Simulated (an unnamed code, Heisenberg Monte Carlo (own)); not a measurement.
# CrO2: the spin model worked by hand

Given the computed couplings of CrO2, work out by hand what they imply, and check the program's own numbers.

Method: PBEsol with U = 3.5 eV on Cr d; plane-wave spin-polarised DFT, collinear, default PAW files, exchange couplings from one run's states, in the unnamed code.

Experimental background.

“Atomic multiplet and charge-transfer screening effects in 1s and 2p core-level X-ray photoelectron spectra of early 3d transition-metal oxides” (2024, arxiv:2401.13951) quotes from earlier work for CrO2, rutile (literature value): ordering temperature (Curie temperature (approximate)) about 390 K [Literature value cited in passing in the methods part].

In doubt: couplings from runs with rigid moments are approximate, which bears on exchange couplings and what follows from them.

### Step 1. Starting point

The structure is tetragonal, space group P4_2/mnm (No. 136). Conventional cell: a = 4.421 Å, b = 4.421 Å, c = 2.917 Å, α = 90.00°, β = 90.00°, γ = 90.00°. Nearest to Cr lie 6 O at 1.88 to 1.92 Å. Nearest to O lie 3 Cr at 1.88 to 1.92 Å. Farther neighbours and most contacts between anions are not listed.

As a file:

```cif
data_structure
_symmetry_space_group_name_H-M 'P4_2/mnm'
_symmetry_Int_Tables_number 136
_cell_length_a 4.4210
_cell_length_b 4.4210
_cell_length_c 2.9170
_cell_angle_alpha 90.000
_cell_angle_beta 90.000
_cell_angle_gamma 90.000
_cell_volume 57.01
loop_
_atom_site_label
_atom_site_type_symbol
_atom_site_symmetry_multiplicity
_atom_site_Wyckoff_symbol
_atom_site_fract_x
_atom_site_fract_y
_atom_site_fract_z
_atom_site_occupancy
Cr1 Cr 2 a 0.00000 0.00000 0.00000 1
O1 O 4 f 0.30100 0.30100 0.00000 1
```

### Step 2. What the run gave

Input file input.yaml:

```yaml
crystal:
  lattice:
    - [4.421, 0.0, 0.0]
    - [0.0, 4.421, 0.0]
    - [0.0, 0.0, 2.917]
  atoms:
    - { symbol: Cr, position: [0.0, 0.0, 0.0], spin: 2.0 }
    - { symbol: Cr, position: [0.5, 0.5, 0.5], spin: 2.0 }
    - { symbol: O, position: [0.301, 0.301, 0.0] }
    - { symbol: O, position: [0.199, 0.801, 0.5] }
    - { symbol: O, position: [0.699, 0.699, 0.0] }
    - { symbol: O, position: [0.801, 0.199, 0.5] }
magnetization:
  spin_polarized: true
kpoints:
  mp_grid: { grid: [8, 8, 10] }
  band_path:
    path:
      - [0.0, 0.0, 0.0]
      - [0.0, 0.5, 0.0]
      - [0.5, 0.5, 0.0]
      - [0.0, 0.0, 0.0]
      - [0.0, 0.0, 0.5]
      - [0.0, 0.5, 0.5]
      - [0.5, 0.5, 0.5]
    npoints: 11
hamiltonian:
  xc: pbesol
  hubbard:
    sites: [{ species: Cr, l: d, u_eff: 3.5, starting_ns: occupation_matrices }]
    projectors: ortho-atomic
scf:
  occupations: { method: fermi_dirac, width: 0.1 }
  lower_state_search: "off"
output:
  write_bands: true
  eigenstates:
    nscf_kmesh: { grid: [10, 10, 14] }
    top_band: c52
    exchange_couplings: { magnetic: [{ species: Cr }] }
checkpoint:
  read: ground.run
```

Launch:

```bash
> dft run input.yaml --threads 4 --pin off --max-ram 15360MiB --backend cpu --events-out ev --progress --plain --runs-dir out
```

Numbers of over 12 decimals in the logs are rounded to 6 here.

What it wrote:

```text
[...]
k-point 0 ↑: bands = [... 22 lower, 8.2511, 8.2822, 8.5622, 9.1876, 9.6648, 9.6648, 10.2798, 11.5001, ... 5 higher]
  k-point 1 ↑: bands = [... 22 lower, 8.0110, 8.4784, 8.5642, 9.1666, 9.8842, 9.8842, 10.1572, 11.4425, ... 5 higher]
  k-point 2 ↑: bands = [... 22 lower, 7.5911, 8.4832, 8.6179, 9.1191, 9.8996, 10.2785, 10.2785, 11.2733, ... 5 higher]
  k-point 89 ↓: bands = [... 22 lower, 8.9777, 8.9777, 13.2135, 13.2135, 13.7732, 13.7732, 14.2619, 14.2619, ... 5 higher]
Occupation matrices written to <dir>
[key lines of the parts left out:]
SCF converged after 14 iterations
Magnetization: 4.0000 μB (28.0000 up, 24.0000 down)
Free energy (F): -8937.517366 eV
Fermi energy:    10.263053 eV
```

Elapsed: 31 min, on 4 threads of Arm Neoverse V1, shared host; peak memory 2.4 GiB; 2 h of CPU time.

This run about the ferromagnetic state, at constrained moments, gave the couplings below. The convention is E = −Σ J_ij e_i·e_j over ordered pairs of unit vectors, so every pair counts twice and J > 0 favours parallel moments. The Cr atoms that carry the moments see the same couplings, so one of them stands for all; s is +1 for neighbours whose moment is parallel in this state and −1 for opposed ones.

```
distance (Å)  neighbours z   s  J (meV)
        2.92             2  +1       18
        3.45             8  +1     14.7
        4.42             4  +1     1.44
        5.30             8  +1    0.861
        5.38             8  +1   -0.156
```

Shells beyond 5.38 Å are left out: from this cut on the running sum stays, over the next shells, within 2.5 % of the sum out to 10.7 Å, so closeness to the program's value is partly built in; the exercise shows the formula.

### Step 3. Mean-field temperature

In mean field each spin sees h = 2 J₀ m along its own direction, with J₀ = Σ z s J (the 2 comes from counting each pair twice). For classical unit spins m = coth x − 1/x with x = h/k_BT, which is x/3 for small x, so order sets in at k_BT = 2 J₀/3.

| distance (Å) | z × s × J | term (meV) | running J₀ (meV) | 2 J₀/3k_B (K) |
| --- | --- | --- | --- | --- |
| 2.92 | 2 × (+1) × (18) | 36 | 36 | 279 |
| 3.45 | 8 × (+1) × (14.7) | 118 | 154 | 1188 |
| 4.42 | 4 × (+1) × (1.44) | 5.76 | 159 | 1233 |
| 5.30 | 8 × (+1) × (0.861) | 6.89 | 166 | 1286 |
| 5.38 | 8 × (+1) × (-0.156) | -1.25 | 165 | 1277 |

With k_B = 0.08617 meV/K: T = 2 × 165 / (3 × 0.08617) = 1277 K. The program, summing all shells, gives 1247 K.

### Step 4. Energies of other orders

The energy of a collinear order is −Σ z s J a spin, with the signs s of that order. Summed by program over every pair out to 10.7 Å, against the free energies of self-consistent runs at a smearing of 0.1 eV (meV a magnetic atom, above «ferro ++»; q in fractions of the reciprocal vectors of the smallest cell):

| typed order | from the couplings | self-consistent | largest moment (μB) |
| --- | --- | --- | --- |
| antiferro q=(0,1/2,0) +−+− | 123 | 134 | 1.89 |
| antiferro q=(1/2,1/2,1/2) +−+− | 200 | 209 | 1.81 |
| antiferro q=(0,1/2,1/2) +−+− | 196 | 212 | 1.81 |
| antiferro q=(0,0,1/2) +−+− | 202 | 216 | 1.82 |
| antiferro +− | 233 | 280 | 1.75 |

### Step 5. Summary of results

```yaml
j0_from_the_table: 165 meV
mean_field_temperature_by_hand: 1277 K
mean_field_temperature_of_the_program: 1247 K
```

In words: The table gives J₀ = 165 meV and a mean-field temperature of 1277 K, 2.4 % from the program's value. Summed by distance, the neighbours at 3.45 Å support the order most, with 118 meV. The couplings miss the energies of the other orders by up to 17 %; leaving out the last 1 Å of pairs moves the sums by up to 0.289 meV. Fluctuations lower the estimate: 911 K by Tyablikov, 934 K by Monte Carlo (own code), smoothed heat-capacity peak and 1029 K by its susceptibility peak, against 1247 K in mean field. Possible causes of the miss against experiment: the U used is a customary value (see the range over U).

**Limits.** The temperatures are classical; quantum spins would order higher and widen every miss. On simple test lattices, Monte Carlo cells of this size put the heat-capacity peak about 5 % under the transition. Couplings at another state differ pair by pair by 16 % of their summed size (both at rigid moments); this tests the other formula, not the couplings tabled. In sibling runs with other settings (the kind of rotation, the Hubbard U, the functional and Hund's J; 7 of 7 at rigid moments) the mean-field temperature, where this order stays the lowest by its couplings, runs from 718 to 1013 K. This exercise is set only for crystals whose listed pairs give the program's mean-field value within 4 %, so that agreement is no test of the method. Temperatures are for classical spins of fixed length. The cell is a database entry; whether it is the phase that this substance takes at low temperature was not checked, so the results belong to this structure alone. The program's own search for lower states was off in the run that this rests on. This state has no gap, for one spin at least. Whether the real crystal is a metal was not checked: correlation or a distortion that this level or cell lacks can open a gap in such compounds, and a U can create order in a metal.

Computed beside measured:

| quantity | measured | mean field, by hand | Tyablikov | Monte Carlo (own code), smoothed heat-capacity peak | its susceptibility peak |
| --- | --- | --- | --- | --- | --- |
| ordering temperature (K) | 390 | 1277 (+227.3 %) | 911 (+133.7 %) | 934 (+139.5 %) | 1029 (+163.9 %) |

Measured values from arxiv:2401.13951 (2024).

How well it matches: For the ordering temperature, of the levels listed nearest comes Tyablikov (+133.7 %) and farthest mean field, by hand (+227.3 %). No cell relaxation is part of this session.

[Logs and program files are shortened in this print: banners, set-up blocks, solver, clock and traceback lines can be left out without a mark of their own.]

[Logs are printed without paths, hosts, clocks, repeated set-up lines and the standing remarks that a program may print on its own settings, such as how far it seeks lower states.]

[Hosts, paths, dates, database ids (printed as entryN), source tags and the programs' standing remarks are cut or masked in the printed files.]

[Where a cell is said to come from a database of computed structures, the database is the Materials Project.]
